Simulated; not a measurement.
# Cost against accuracy in the optics of HfSeS (model structure), part 2 of 2

Aim: to see which settings the spectrum of HfSeS (model structure) depends on, and what each costs. The cell was made here by substitution or stacking, whether or not such a phase is known.

DFT, PBE, plane-wave PAW, default files, scalar-relativistic, independent-particle optical response without local fields.

So far. Step 4 (Sum at the mesh points, 30×30×1): The static polarisability stays at 5.69 Å and the least direct gap stays at 1.63 eV, in 71 % of the base run's time. Step 5 (Norm-conserving files): The static polarisability goes from 5.69 to 5.59 Å, the least direct gap goes from 1.63 to 1.65 eV, the onset goes from 1.63 to 1.65 eV and the strongest peak goes from 2.13 to 2.14 eV, at 5.5 times the base run's time.

### Step 6. Second-order susceptibility

Perturbation theory gives the static χ(2) as a third derivative of the energy, with local fields and without empty bands; it vanishes with a centre of inversion.

This step: DFT, PBE, plane-wave PAW, default files, scalar-relativistic, static second-order response by perturbation theory.

File input.yaml:

```yaml
crystal:
  lattice:
    - [3.7113221297, 2.9e-09, 0.0]
    - [-5.5669831971, 3.2140992417, 0.0]
    - [0.0, 0.0, 29.7945759563]
  atoms:
    - { symbol: Hf, position: [0.0, 0.0, 0.3148446795] }
    - { symbol: Se, position: [0.0, 0.6666666667, 0.3694699376] }
    - { symbol: S, position: [0.0, 0.3333333333, 0.2681721623] }
  periodic: [true, true, false]
kpoints:
  mp_grid: { grid: [12, 12, 1] }
scf:
  occupations: { method: fixed }
hamiltonian:
  xc: pbe
  pseudopotentials: { kind: paw }
dielectric:
  raman: true
```

Started as:

```
$ dft run input.yaml --threads 4 --pin off --max-ram 8192MiB --backend cpu --events-out ev --progress --plain --runs-dir out
```

Numbers of over 12 decimals in the logs are rounded to 6 here.

What it wrote:

```text
Engine: dft, aarch64-unknown-linux-gnu
Pseudopotentials: kind: paw
Pseudopotential: Hf, paw, valence charge 26, recommended cutoff 420 eV (normal), Hf.paw
Pseudopotential: Se, paw, valence charge 16, recommended cutoff 420 eV (normal), Se.paw
Pseudopotential: S, paw, valence charge 6, recommended cutoff 420 eV (normal), S.paw
Functional definition: PBE
  parameter kappa = 0.804
  parameter beta = 0.066725
  exchange = pbe_x(kappa = kappa, mu = beta*pi^2/3)
  correlation = pbe_c(beta = beta)
Crystal: 3 atoms, lattice volume = 355.406 Å³
Basis set: ecut = 420 eV, 6987 PW (Γ), exchange–correlation on 50×150×400 points (8 copies of the dense FFT grid, shifted against one another)
Bands: 29, of which v1, the nominal top of the filled ones, is band 24 counted from 1 (23 counted from 0)
Symmetry: 6 space group operations
k-points: 43 of 144 (irreducible under 2 space group operations, time reversal used)
Non-local potential: Hf, projectors of the file, l = 0: 3, l = 1: 2, l = 2: 2, l = 3: 3
Non-local potential: Se, projectors of the file, l = 0: 2, l = 1: 2, l = 2: 3, l = 3: 1
Non-local potential: S, projectors of the file, l = 0: 2, l = 1: 2, l = 2: 2
PAW form: soft (Blöchl's): semilocal exchange-correlation on the pseudo side does not see the compensation charge
PAW one-centre angular grid: Hf, 590 points (default); XC on 64 Gauss nodes
PAW one-centre angular grid: Se, 590 points (default); XC on 64 Gauss nodes
PAW one-centre angular grid: S, 110 points (default); XC on 64 Gauss nodes
Initial density: superposition of atomic densities (neutral atoms: chi_scale 0, normalization atom), corrected by the library's trained network
Initial wavefunctions: pseudopotential atomic-orbital guess
Functional: x = pbe(κ = 0.804, μ = 0.219515), c = pbe(β = 0.066725)
SCF iter   1: F=—  HF=-22096.869678 eV  |F-HF|=—  |Δ(HF+E_count)|=         —  Δρ=9.57e-4  dr2=2.47e-2  ethr=1.77e-3  ⟨swp⟩=6.8  Hψ=5660  notcnv=0  defer=117
preconditioner: auto → Resta (q_TF=auto, 1.954 Å⁻¹)  ε∞=1.8  [insulator: Δε(μ)=0.855 eV  Ē_g=12.008 eV  n_scr=18 (ndim 8)  ℏωp=10.8 eV  f_vac=0.781  ε∞_Penn≈1.8  vacuum switching on, ρ_ref=1.0e-2 e/Å³]
SCF iter   2: F=—  HF=-22096.876214 eV  |F-HF|=—  |Δ(HF+E_count)|=   6.54e-3  Δρ=1.34e-3  dr2=5.99e-2  ethr=5.14e-5  ⟨swp⟩=4.6  Hψ=3372  notcnv=0  defer=129
SCF iter   3: F=—  HF=-22096.869803 eV  |F-HF|=—  |Δ(HF+E_count)|=   6.41e-3  Δρ=3.09e-4  dr2=3.58e-4  ethr=5.14e-5  ⟨swp⟩=3.7  Hψ=1746  notcnv=0  defer=129
SCF iter   4: F=—  HF=-22096.870340 eV  |F-HF|=—  |Δ(HF+E_count)|=   5.37e-4  Δρ=1.03e-4  dr2=3.74e-5  ethr=7.47e-7  ⟨swp⟩=3.6  Hψ=2980  notcnv=0  defer=129
SCF iter   5: F=—  HF=-22096.870379 eV  |F-HF|=—  |Δ(HF+E_count)|=   3.92e-5  Δρ=3.93e-5  dr2=8.54e-6  ethr=7.78e-8  ⟨swp⟩=2.9  Hψ=2518  notcnv=0  defer=129
SCF iter   6: F=—  HF=-22096.870382 eV  |F-HF|=—  |Δ(HF+E_count)|=   2.19e-6  Δρ=1.91e-5  dr2=3.11e-6  ethr=1.78e-8  ⟨swp⟩=2.9  Hψ=2660  notcnv=0  defer=128
SCF iter   7: F=—  HF=-22096.870255 eV  |F-HF|=—  |Δ(HF+E_count)|=   1.27e-4  Δρ=7.10e-6  dr2=2.49e-7  ethr=6.47e-9  ⟨swp⟩=2.5  Hψ=1755  notcnv=0  defer=127
SCF iter   8: F=—  HF=-22096.870255 eV  |F-HF|=—  |Δ(HF+E_count)|=   9.98e-8  Δρ=2.62e-6  dr2=4.49e-8  ethr=5.18e-10  ⟨swp⟩=3.0  Hψ=2615  notcnv=0  defer=126
SCF iter   9: F=—  HF=-22096.870255 eV  |F-HF|=—  |Δ(HF+E_count)|=   2.44e-8  Δρ=6.39e-7  dr2=1.83e-9  ethr=9.34e-11  ⟨swp⟩=2.9  Hψ=1954  notcnv=0  defer=126
SCF iter  10: F=—  HF=-22096.870255 eV  |F-HF|=—  |Δ(HF+E_count)|=   1.34e-8  Δρ=1.75e-7  dr2=6.46e-11  ethr=1.00e-12  ⟨swp⟩=17.3  Hψ=8017  notcnv=0
SCF iter  11: F=-22096.870255 eV  HF=-22096.870255 eV  |F-HF|=4.73e-11  |Δ(HF+E_count)|=   1.22e-9  Δρ=5.62e-8  dr2=8.91e-11  ethr=1.00e-12  ⟨swp⟩=3.0  Hψ=3216  notcnv=0
SCF 1 converged in 11 iterations: F = -22096.870255 eV  dr2 = 8.91e-11
[...]
DFPT response loops at Γ: preconditioner auto → none (the input reference at scf.mixing.eps_inf says where Resta's filter doesn't serve); β = 0.50; Broyden in place of MSR1
── the response to a field inside a basis, on 26×16×2 k-points: an SCF that follows is theirs, and a resumed run solves both again ──
Bands: 25, of which v1, the nominal top of the filled ones, is band 24 counted from 1 (23 counted from 0)
k-points: 416
[...]
Eigensolver: Dense (416 Hₖ)
[...]
SCF 1 converged in 8 iterations: F = -22096.860902 eV  dr2 = 3.65e-12
DFPT response loops at Γ: mixed as the last ones told, above
DFPT response loops at Γ: mixed as the last ones told, above
```

Elapsed: 26 min, on 4 threads of Arm Neoverse V2, shared host; peak memory 5.6 GiB.

The run was cut off at the time limit after its SCF cycle had converged; no result of it is taken.

### Step 7. Cost and result

Missteps, static runs and runs along another axis are left out of this table.

Times are for 4 threads of Arm Neoverse V2, shared host. The series side by side:

| no. | run | static polarisability along x (Å) | least direct gap on the mesh (eV) | time | memory (GiB) |
| --- | --- | --- | --- | --- | --- |
| 1 | spectrum | 5.692 | 1.626 | 3.4 min | 3.1 |
| 2 | sum at the mesh points, 30×30×1 (k not converged) | 5.692 | 1.626 | 2.5 min | 2.8 |
| 3 | norm-conserving files | 5.586 | 1.647 | 19 min | 6.2 |

### Step 8. Summary of results

```json
{
 "static polarisability along x": "5.69 Å",
 "onset (0.5 % absorbance, or the direct gap if higher)": "1.63 eV",
 "strongest absorbance peak": "2.13 eV",
 "peak absorbance": "21.5 %"
}
```

What this shows: The static polarisability moves most in “norm-conserving files” (-2 %). It changes by under 1 % in “sum at the mesh points, 30×30×1”. Lines 0.1 eV wide carry a tail of absorption under the direct gap, past the threshold already at 1.55 eV. Across the runs of step 7 the static polarisability along x runs from 5.586 Å (norm-conserving files) to 5.692 Å (sum at the mesh points, 30×30×1 (k not converged)), while the wall time spans a factor of 7.7. Excitons and phonon-assisted transitions are missing, and so are local fields; PBE gaps are as a rule too small, which pulls the onset down and the polarisability up. In the base run ε includes the program's bounded estimate of what the bands above those summed add. Spin-orbit coupling is left out although heavy atoms are present. In the base run the cell is 29.8 Å high, and the in-plane polarisability is (ε − 1) times that height over 4π; a run in another cell uses its own height. Besides steps told in other documents, this task had 1 step that ran out of time; those not told in a step above aren't shown.

[Logs are printed without paths, hosts, clocks, repeated set-up lines and the standing remarks that a program may print on its own settings, such as how far it seeks lower states.]

[Hosts, paths, dates, database ids (printed as entryN), source tags and the programs' standing remarks are cut or masked in the printed files.]
